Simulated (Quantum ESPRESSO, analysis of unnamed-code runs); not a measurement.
# LiBr (Fm-3m):H_i (+1), modes by finite differences (Quantum ESPRESSO)

Aim: the highest vibrational modes at H_i in LiBr (Fm-3m), charge +1, from forces under small displacements. Model: a cell of 64 host atoms with 1 H put in.

Main program and level: Quantum ESPRESSO 7.5; Quantum ESPRESSO plane-wave DFT, PBE, GBRV 1.5 PBE potentials; relaxation and finite-displacement force constants of a defect supercell.

## Step 1: The starting structure

The cell holds 65 atoms: 32 Li, 32 Br and 1 H. Its edges and angles: a = 11.019 Å, b = 11.019 Å, c = 11.019 Å, α = 90.0°, β = 90.0°, γ = 90.0°. It derives from LiBr. Nearest the centre at fractional (0.375, 0.500, 0.500): H65 at 0.02 Å, Li57 at 1.38 Å, Br31 at 1.38 Å, Br53 at 3.05 Å, Li12 at 3.07 Å, Br62 at 3.08 Å, Li27 at 3.08 Å, Li19 at 3.08 Å. The cell carries charge +1.

The host's cell was relaxed beforehand at this level; the supercell's shortest repeat is 11.0 Å, and it is sampled at the zone centre.

## Step 2: Relaxation

Harmonic modes want a structure without forces; the start is slightly displaced and has no symmetry.

The input, pw.in:

```
&CONTROL
  calculation = 'relax'
  prefix = 'pwscf'
  outdir = './tmp'
  pseudo_dir = './pseudo'
  tprnfor = .true.
  disk_io = 'low'
  nstep = 90
  forc_conv_thr = 0.00047
  etot_conv_thr = 0.0001
/
&SYSTEM
  ibrav = 0
  nat = 65
  ntyp = 3
  ecutwfc = 45
  ecutrho = 360
  nbnd = 168
  occupations = 'smearing'
  smearing = 'fd'
  degauss = 0.00073499
  tot_charge = 1
  nosym = .true.
/
&ELECTRONS
  conv_thr = 6d-08
  electron_maxstep = 100
  mixing_beta = 0.5
/
&IONS
  ion_dynamics = 'bfgs'
/
ATOMIC_SPECIES
Li     6.9400 li_pbe_v1.4.uspp.F.UPF
Br    79.9040 br_pbe_v1.4.uspp.F.UPF
H      1.0080 h_pbe_v1.4.uspp.F.UPF
CELL_PARAMETERS angstrom
  11.0188280726    0.0000000000    0.0000000000
   0.0000000000   11.0188280726    0.0000000000
   0.0000000000    0.0000000000   11.0188280726
ATOMIC_POSITIONS crystal
Li     0.0000016746    0.0004066842   -0.0003731856
Li    -0.0012123683    0.2493810538    0.2486500653
Li     0.2500818739    0.0018244434    0.2493299562
Li     0.2491553436    0.2506668251    0.0004858325
Br     0.0001435011   -0.0012666520    0.2499601793
Br     0.0009465206    0.2481701123   -0.0006229552
Br     0.2474118535   -0.0017554558   -0.0025071655
Br     0.2496799690    0.2482746171    0.2503692739
Li     0.0002133862   -0.0002544703    0.4965739192
Li    -0.0007333260    0.2499339754    0.7501542482
Li     0.2479170166   -0.0006503685    0.7486679358
Li     0.2488989248    0.2514442080    0.4989006980
Br    -0.0000442720    0.0012039255    0.7492055411
Br    -0.0001520606    0.2501503755    0.5000868265
Br     0.2483323238    0.0001036502    0.5018497749
Br     0.2478938622    0.2511698831    0.7501624774
Li    -0.0008732377    0.5027231796    0.0010376689
Li    -0.0016325995    0.7501014394    0.2507850512
Li     0.2497430097    0.5009296500    0.2499094496
Li     0.2509083283    0.7519582699   -0.0009197833
Br     0.0002765339    0.4993692965    0.2501732513
Br    -0.0016161354    0.7492113931   -0.0002670828
Br     0.2512234929    0.5015589979   -0.0018017267
Br     0.2489182483    0.7508806337    0.2472877064
Li    -0.0006305161    0.4998675627    0.5017111824
Li     0.0009384899    0.7495545623    0.7494982553
Li     0.2496594074    0.5020739902    0.7494173270
Li     0.2495865980    0.7504799817    0.4998355944
Br    -0.0002685643    0.4984834134    0.7499843158
Br    -0.0006038499    0.7515874571    0.5008890535
Br     0.2499671331    0.5009098713    0.4995373334
Br     0.2514322662    0.7499926495    0.7507941621
Li     0.4982426989    0.0004719377   -0.0022981629
Li     0.4972292939    0.2495855137    0.2487749229
Li     0.7502233261    0.0030558013    0.2488677700
Li     0.7491506217    0.2502796177    0.0006711421
Br     0.4997598573   -0.0002803343    0.2509562672
Br     0.5007077535    0.2485928506   -0.0001077900
Br     0.7500480362   -0.0014354766    0.0003537206
Br     0.7488320584    0.2513232805    0.2502623862
Li     0.5001215735   -0.0008045706    0.4998385357
Li     0.4972804554    0.2484598079    0.7504939361
Li     0.7471023683    0.0011524935    0.7476230279
Li     0.7510301529    0.2488490196    0.5010604455
Br     0.5001782647   -0.0020921031    0.7517004741
Br     0.5019626050    0.2499104194    0.4996271161
Br     0.7497823721   -0.0013274810    0.5014955131
Br     0.7492609578    0.2499303142    0.7489200806
Li     0.4991477227    0.4982606247    0.0017112564
Li     0.4997902396    0.7513149152    0.2500181389
Li     0.7490547041    0.4995552813    0.2492373539
Li     0.7500108348    0.7494891469   -0.0004082853
Br     0.4981233376    0.4989016356    0.2522516790
Br     0.4990862460    0.7485650555    0.0004592045
Br     0.7519157285    0.4980206276   -0.0002838621
Br     0.7491395829    0.7476027131    0.2510004604
Li     0.4999680856    0.5000972542    0.4989758737
Li     0.5006191005    0.7492658511    0.7498054650
Li     0.7484913176    0.4983445117    0.7518180679
Li     0.7493096752    0.7503970663    0.4999540009
Br     0.4993994663    0.4993085095    0.7508577354
Br     0.4995890657    0.7497938388    0.5000302503
Br     0.7516015882    0.5009263839    0.5005208362
Br     0.7492328067    0.7481187173    0.7512926011
H      0.3763156306    0.4998084528    0.5007376699
K_POINTS gamma
```

On the command line:

```console
$ OMP_NUM_THREADS=1 mpirun -n 4 pw.x -in pw.in > pw.out
```

The program printed:

```text
[shortened: banners, details of potentials and solvers, and blank lines are left out]
     gamma-point specific algorithms are used
     one sub-group per band group will be used
     scalapack distributed-memory algorithm (size of sub-group:  2*  2 procs)
     bravais-lattice index     =            0
     lattice parameter (alat)  =      20.8226  a.u.
     unit-cell volume          =    9028.2343 (a.u.)^3
     number of atoms/cell      =           65
     number of atomic types    =            3
     number of electrons       =       320.00
     number of Kohn-Sham states=          168
     kinetic-energy cutoff     =      45.0000  Ry
     charge density cutoff     =     360.0000  Ry
     scf convergence threshold =      6.0E-08
     mixing beta               =       0.5000
     number of iterations used =            8  plain     mixing
     energy convergence thresh.=      1.0E-04
     force convergence thresh. =      4.7E-04
     Exchange-correlation=  SLA  PW   PBX  PBC
                           (   1   4   3   4   0   0   0)
     nstep                     =           90
     crystal axes: (cart. coord. in units of alat)
               a(1) = (   1.000000   0.000000   0.000000 )
               a(2) = (   0.000000   1.000000   0.000000 )
               a(3) = (   0.000000   0.000000   1.000000 )
     PseudoPot. # 1 for Li read from file:
     li_pbe_v1.4.uspp.F.UPF
     Pseudo is Ultrasoft, Zval =  3.0
     PseudoPot. # 2 for Br read from file:
     br_pbe_v1.4.uspp.F.UPF
     Pseudo is Ultrasoft + core correction, Zval =  7.0
[...]
PseudoPot. # 3 for H  read from file:
     h_pbe_v1.4.uspp.F.UPF
     Pseudo is Ultrasoft, Zval =  1.0
     atomic species   valence    mass     pseudopotential
     Li                3.00     6.94000     Li( 1.00)
     Br                7.00    79.90400     Br( 1.00)
     H                 1.00     1.00800     H ( 1.00)
     No symmetry found
     site n.     atom                  positions (alat units)
         1        Li     tau(   1) = (   0.0000017   0.0004067  -0.0003732  )
         2        Li     tau(   2) = (  -0.0012124   0.2493811   0.2486501  )
         3        Li     tau(   3) = (   0.2500819   0.0018244   0.2493300  )
         4        Li     tau(   4) = (   0.2491553   0.2506668   0.0004858  )
[...]
number of k points=     1  Fermi-Dirac smearing, width (Ry)=  0.0007
                       cart. coord. in units 2pi/alat
        k(    1) = (   0.0000000   0.0000000   0.0000000), wk =   2.0000000
     Dense  grid:   520531 G-vectors     FFT dimensions: ( 125, 125, 125)
     Smooth grid:   184079 G-vectors     FFT dimensions: (  90,  90,  90)
     starting charge     306.5756, renormalised to     320.0000
     Self-consistent Calculation
     iteration #  1     ecut=    45.00 Ry     beta= 0.50
     total energy              =   -1970.59078927 Ry
     estimated scf accuracy    <       0.73561816 Ry
     iteration #  2     ecut=    45.00 Ry     beta= 0.50
     total energy              =   -1970.62616611 Ry
     estimated scf accuracy    <       0.13038359 Ry
     iteration #  3     ecut=    45.00 Ry     beta= 0.50
     total energy              =   -1970.63694377 Ry
     estimated scf accuracy    <       0.01656150 Ry
[...]
estimated scf accuracy    <       0.00000770 Ry
     iteration #  8     ecut=    45.00 Ry     beta= 0.50
     total energy              =   -1970.64165557 Ry
     estimated scf accuracy    <       0.00000215 Ry
     iteration #  9     ecut=    45.00 Ry     beta= 0.50
     total energy              =   -1970.64165572 Ry
     estimated scf accuracy    <       0.00000041 Ry
     iteration # 10     ecut=    45.00 Ry     beta= 0.50
     End of self-consistent calculation
          k = 0.0000 0.0000 0.0000 ( 23149 PWs)   bands (ev):
   -43.6243 -43.0377 -42.8384 -42.8328 -42.8299 -42.7728 -42.3444 -42.3416
   -42.3209 -42.3157 -42.3065 -42.3016 -42.2981 -42.2894 -42.2842 -42.2823
   -42.2793 -42.2790 -42.2781 -42.2748 -42.2718 -42.2628 -42.2596 -42.2252
   -42.2195 -42.1974 -42.1812 -42.1559 -42.1526 -42.1239 -42.1108 -42.0902
[...]
the Fermi energy is     3.4444 ev
!    total energy              =   -1970.64165596 Ry
     estimated scf accuracy    <       0.00000005 Ry
     smearing contrib. (-TS)   =       0.00000000 Ry
     internal energy E=F+TS    =   -1970.64165596 Ry
     The total energy is F=E-TS. E is the sum of the following terms:
     one-electron contribution =    -278.64200356 Ry
     hartree contribution      =     214.06166679 Ry
     xc contribution           =    -947.76897418 Ry
     ewald contribution        =    -958.29234501 Ry
     convergence has been achieved in  10 iterations
     Forces acting on atoms (cartesian axes, Ry/au):
     atom    1 type  1   force =    -0.00155312   -0.00034447   -0.00104754
     atom    2 type  1   force =    -0.00214272   -0.00213906   -0.00233648
     atom    3 type  1   force =    -0.00004238   -0.00144174   -0.00024483
     atom    4 type  1   force =    -0.00053609   -0.00017253   -0.00102792
[...]
Total force =     0.181829     Total SCF correction =     0.000672
     BFGS Geometry Optimization
     Energy error            =      3.3E-02 Ry
     Gradient error          =      1.4E-01 Ry/Bohr
     number of scf cycles    =   1
     number of bfgs steps    =   0
     energy             new  =   -1970.6416559615 Ry
     new trust radius        =       0.1443656971 bohr
     new conv_thr            =       0.0000000600 Ry
ATOMIC_POSITIONS (crystal)
Li              -0.0000729136        0.0003901409       -0.0004234933
Li              -0.0013152718        0.2492783260        0.2485378563
Li               0.2500798386        0.0017552040        0.2493181983
Li               0.2491295981        0.2506585395        0.0004364666
[...]
Self-consistent Calculation
[...]
k = 0.0000 0.0000 0.0000 ( 23149 PWs)   bands (ev):
[...]
the Fermi energy is     5.1654 ev
!    total energy              =   -1970.79538733 Ry
[...]
convergence has been achieved in   6 iterations
     Forces acting on atoms (cartesian axes, Ry/au):
[...]
Total force =     0.001629     Total SCF correction =     0.000049
[...]
number of scf cycles    =  73
     number of bfgs steps    =  72
     energy             old  =   -1970.7953762619 Ry
     energy             new  =   -1970.7953873343 Ry
     CASE: energy            _new < energy            _old
     new trust radius        =       0.0071669865 bohr
[...]
ATOMIC_POSITIONS (crystal)
[...]
Self-consistent Calculation
     iteration #  1     ecut=    45.00 Ry     beta= 0.50
     total energy              =   -1970.79539867 Ry
     estimated scf accuracy    <       0.00000755 Ry
     iteration #  2     ecut=    45.00 Ry     beta= 0.50
     total energy              =   -1970.79540020 Ry
     estimated scf accuracy    <       0.00000077 Ry
     iteration #  3     ecut=    45.00 Ry     beta= 0.50
     total energy              =   -1970.79540036 Ry
     estimated scf accuracy    <       0.00000012 Ry
     iteration #  4     ecut=    45.00 Ry     beta= 0.50
     total energy              =   -1970.79540038 Ry
     estimated scf accuracy    <       0.00000002 Ry
     iteration #  5     ecut=    45.00 Ry     beta= 0.50
     total energy              =   -1970.79540039 Ry
     estimated scf accuracy    <          2.0E-09 Ry
     iteration #  6     ecut=    45.00 Ry     beta= 0.50
     End of self-consistent calculation
          k = 0.0000 0.0000 0.0000 ( 23149 PWs)   bands (ev):
   -42.4928 -42.4925 -42.4508 -42.4461 -42.4447 -42.4439 -42.4212 -42.4189
   -42.3649 -42.3649 -42.3639 -42.3615 -42.3420 -42.3404 -42.3400 -42.3396
   -42.3387 -42.3384 -42.3226 -42.3220 -42.3218 -42.3202 -42.3198 -42.3191
   -42.3175 -42.3172 -42.3165 -42.3163 -42.2905 -42.2897 -42.2890 -42.2883
[...]
the Fermi energy is     5.1656 ev
!    total energy              =   -1970.79540039 Ry
     estimated scf accuracy    <          5.6E-10 Ry
     smearing contrib. (-TS)   =       0.00000000 Ry
     internal energy E=F+TS    =   -1970.79540039 Ry
     The total energy is F=E-TS. E is the sum of the following terms:
     one-electron contribution =    -279.74594441 Ry
     hartree contribution      =     214.80922735 Ry
     xc contribution           =    -947.80396403 Ry
     ewald contribution        =    -958.05471929 Ry
     convergence has been achieved in   6 iterations
     Forces acting on atoms (cartesian axes, Ry/au):
     atom    1 type  1   force =    -0.00011912    0.00000253   -0.00004891
     atom    2 type  1   force =    -0.00000171    0.00020301    0.00004339
     atom    3 type  1   force =    -0.00001069   -0.00005176    0.00004998
     atom    4 type  1   force =     0.00000016    0.00006709    0.00003677
[...]
Total force =     0.001341     Total SCF correction =     0.000070
     Energy error            =      1.3E-05 Ry
     Gradient error          =      4.3E-04 Ry/Bohr
     bfgs converged in  74 scf cycles and  73 bfgs steps
     (criteria: energy <  1.0E-04 Ry, force <  4.7E-04 Ry/Bohr)
     End of BFGS Geometry Optimization
     Final energy             =   -1970.7954003863 Ry
Begin final coordinates
ATOMIC_POSITIONS (crystal)
Li              -0.0017289524       -0.0002314727       -0.0006842502
Li               0.0000323830        0.2476948653        0.2482528806
Li               0.2493309709        0.0000586049        0.2472329083
Li               0.2488169118        0.2454916306       -0.0008020222
[...]
End final coordinates
   JOB DONE.
```

Elapsed: 60 min, on 4 MPI ranks of Arm Neoverse V1, shared host; peak memory 3 GiB.

The steps of the relaxation (22 of 74):

| step | energy less that of the first step (eV) |
| --- | --- |
| 0 | 0.0000 |
| 3 | -1.1368 |
| 7 | -1.5365 |
| 10 | -1.5638 |
| 14 | -1.5846 |
| 17 | -1.5915 |
| 21 | -1.6236 |
| 24 | -1.6508 |
| 28 | -1.7444 |
| 31 | -1.8405 |
| 35 | -1.9207 |
| 38 | -1.9733 |
| 42 | -2.0238 |
| 45 | -2.0567 |
| 49 | -2.0729 |
| 52 | -2.0793 |
| 56 | -2.0854 |
| 59 | -2.0873 |
| 63 | -2.0898 |
| 66 | -2.0904 |
| 70 | -2.0914 |
| 73 | -2.0918 |

The atoms that moved most (Å):

| atom | dx | dy | dz | length |
| --- | --- | --- | --- | --- |
| H65 | -0.025 | 0.005 | 1.343 | 1.343 |
| Li57 | 0.285 | 0.008 | -0.285 | 0.403 |
| Li27 | -0.275 | -0.016 | 0.273 | 0.387 |
| Br61 | -0.169 | 0.005 | -0.204 | 0.265 |
| Br31 | 0.152 | -0.008 | 0.139 | 0.206 |
| Li59 | 0.186 | 0.016 | -0.037 | 0.190 |
| Li19 | 0.006 | -0.011 | -0.168 | 0.168 |
| Li25 | -0.151 | 0.001 | -0.030 | 0.154 |

From the first step to the last the energy fell by 2.092 eV, and the largest move was 1.34 Å (H65).

## Step 3: Displaced atoms

Forces at +u and −u give one row of force constants by a central difference; the threshold is tighter, since small differences of forces are read.

5 atoms, the light atom and those nearest to it (Li27, Br31, Li57, Br61 and H65) are moved by ±0.015 Å along x, y and z, one at a time: 30 runs. The first:

The input, pw.in:

```
&CONTROL
  calculation = 'scf'
  prefix = 'pwscf'
  outdir = './tmp'
  pseudo_dir = './pseudo'
  tprnfor = .true.
  disk_io = 'low'
/
&SYSTEM
  ibrav = 0
  nat = 65
  ntyp = 3
  ecutwfc = 45
  ecutrho = 360
  nbnd = 168
  occupations = 'smearing'
  smearing = 'fd'
  degauss = 0.00073499
  tot_charge = 1
  nosym = .true.
/
&ELECTRONS
  conv_thr = 1d-09
  electron_maxstep = 100
  mixing_beta = 0.5
  startingpot = 'file'
  startingwfc = 'file'
/
ATOMIC_SPECIES
Li     6.9400 li_pbe_v1.4.uspp.F.UPF
Br    79.9040 br_pbe_v1.4.uspp.F.UPF
H      1.0080 h_pbe_v1.4.uspp.F.UPF
CELL_PARAMETERS angstrom
  11.0188280726    0.0000000000    0.0000000000
   0.0000000000   11.0188280726    0.0000000000
   0.0000000000    0.0000000000   11.0188280726
ATOMIC_POSITIONS crystal
Li    -0.0017289524   -0.0002314727   -0.0006842502
Li     0.0000323830    0.2476948653    0.2482528806
[... 28 atom lines left out ...]
Br     0.2637693232    0.5001759922    0.5121250924
[... 14 atom lines left out ...]
Br     0.5007061767    0.2502288289    0.4966058594
[... 10 atom lines left out ...]
Li     0.5258310522    0.5007831679    0.4731341592
[... 3 atom lines left out ...]
Br     0.4840847043    0.4997885858    0.7323752150
Br     0.5009011021    0.7496993484    0.4966783424
[... 2 atom lines left out ...]
H      0.3740683370    0.5002595343    0.6225762760
K_POINTS gamma
```

The program printed:

```text
[shortened: banners, details of potentials and solvers, and blank lines are left out]
[banner, memory and clock lines left out]
     gamma-point specific algorithms are used
     one sub-group per band group will be used
     bravais-lattice index     =            0
     lattice parameter (alat)  =      20.8226  a.u.
     unit-cell volume          =    9028.2343 (a.u.)^3
     number of atoms/cell      =           65
     number of atomic types    =            3
     number of electrons       =       320.00
     number of Kohn-Sham states=          168
     kinetic-energy cutoff     =      45.0000  Ry
     charge density cutoff     =     360.0000  Ry
     scf convergence threshold =      1.0E-09
     mixing beta               =       0.5000
     number of iterations used =            8  plain     mixing
     Exchange-correlation=  SLA  PW   PBX  PBC
                           (   1   4   3   4   0   0   0)
     crystal axes: (cart. coord. in units of alat)
[...]
The initial density is read from file :
     ./tmp/pwscf.save/charge-density
     Self-consistent Calculation
     iteration #  1     ecut=    45.00 Ry     beta= 0.50
     total energy              =   -1970.79572477 Ry
     estimated scf accuracy    <       0.00797208 Ry
     iteration #  2     ecut=    45.00 Ry     beta= 0.50
[...]
total energy              =   -1970.79538047 Ry
     estimated scf accuracy    <          7.9E-09 Ry
     iteration #  9     ecut=    45.00 Ry     beta= 0.50
[...]
k = 0.0000 0.0000 0.0000 ( 23149 PWs)   bands (ev):
   -42.4972 -42.4944 -42.4518 -42.4458 -42.4437 -42.4410 -42.4211 -42.4164
[...]
the Fermi energy is     5.1653 ev
!    total energy              =   -1970.79538047 Ry
     estimated scf accuracy    <          3.2E-10 Ry
[...]
convergence has been achieved in   9 iterations
     Forces acting on atoms (cartesian axes, Ry/au):
     atom    1 type  1   force =    -0.00012192    0.00000251   -0.00004340
[...]
Total force =     0.002030     Total SCF correction =     0.000047
```

Elapsed: 51 s, on 4 MPI ranks; peak memory 2.5 GiB; 3.4 min of CPU time.

Force on H65 when it is itself moved (eV/Å):

| move | Fx | Fy | Fz |
| --- | --- | --- | --- |
| −x | 0.0435 | -0.0059 | 0.0037 |
| +x | -0.0398 | -0.0059 | -0.0112 |
| −y | 0.0019 | 0.0163 | -0.0037 |
| +y | 0.0019 | -0.0281 | -0.0037 |
| −z | 0.0093 | -0.0059 | 0.0378 |
| +z | -0.0056 | -0.0059 | -0.0453 |

The 30 runs took 28 min together.

## Step 4: The modes

The force constants among the moved atoms are symmetrised, corrected on the diagonal by the sum over all atoms, weighted by the masses and diagonalised.

Frequencies (cm⁻¹): 48, 72, 73, 74, 79, 139, 142, 200, 255, 265, 279, 291, 634, 789, 951.

The highest, neighbours within 1.3 cm⁻¹ together:

| mode (cm⁻¹) | modes | mostly on | share |
| --- | --- | --- | --- |
| 951 | 1 | H65 | 0.98 |
| 789 | 1 | H65 | 0.98 |
| 634 | 1 | H65 | 0.99 |
| 291 | 1 | 2 Li atoms | 1.00 |
| 279 | 1 | 2 Li atoms | 1.00 |
| 265 | 1 | 2 Li atoms | 0.98 |
| 255 | 1 | 2 Li atoms | 0.98 |
| 200 | 1 | 2 Br atoms | 1.00 |

With one mass changed (modes that lie mostly on that atom and can be followed):

| atom | new mass (u) | mode (cm⁻¹) | with the new mass (cm⁻¹) | old over new |
| --- | --- | --- | --- | --- |
| H65 | 2.014 | 950 | 681 | 1.396 |
| H65 | 2.014 | 789 | 563 | 1.401 |
| H65 | 2.014 | 634 | 450 | 1.408 |

## Step 5: Summary of results

```json
{
  "atoms displaced": "5",
  "highest modes": "951, 789, 634, 291 cm⁻¹",
  "highest mode lies on": "H65, share 0.98"
}
```

**Reading.** The highest mode lies at 951 cm⁻¹, with a share of 0.98 on H65. In the relaxed cell the nearest neighbours of H65 are Br61 at 1.71 Å, Br31 at 1.72 Å and Li27 at 2.34 Å. A mass of 2.01 u on H65 moves the 950 cm⁻¹ mode to 681 cm⁻¹, a ratio of 1.396 against 1.414 for the atom alone on a fixed wall. The host's spectrum isn't part of this session; modes inside it are discrete here only because the other atoms are held. The runs told in this session's steps took 89 min of wall time together, on 4 MPI ranks. Limits: harmonic modes at zero temperature, one cell at the zone centre, and PBE's own bond lengths, which move frequencies by a few per cent; hydrogen in a bridge or a short hydrogen bond is strongly anharmonic, and modes on the outer displaced atoms depend on the cut.

[Logs are printed without paths, hosts, clocks, repeated set-up lines and the standing remarks that a program may print on its own settings, such as how far it seeks lower states.]

[Hosts, paths, dates, database ids (printed as entryN), source tags and the programs' standing remarks are cut or masked in the printed files.]
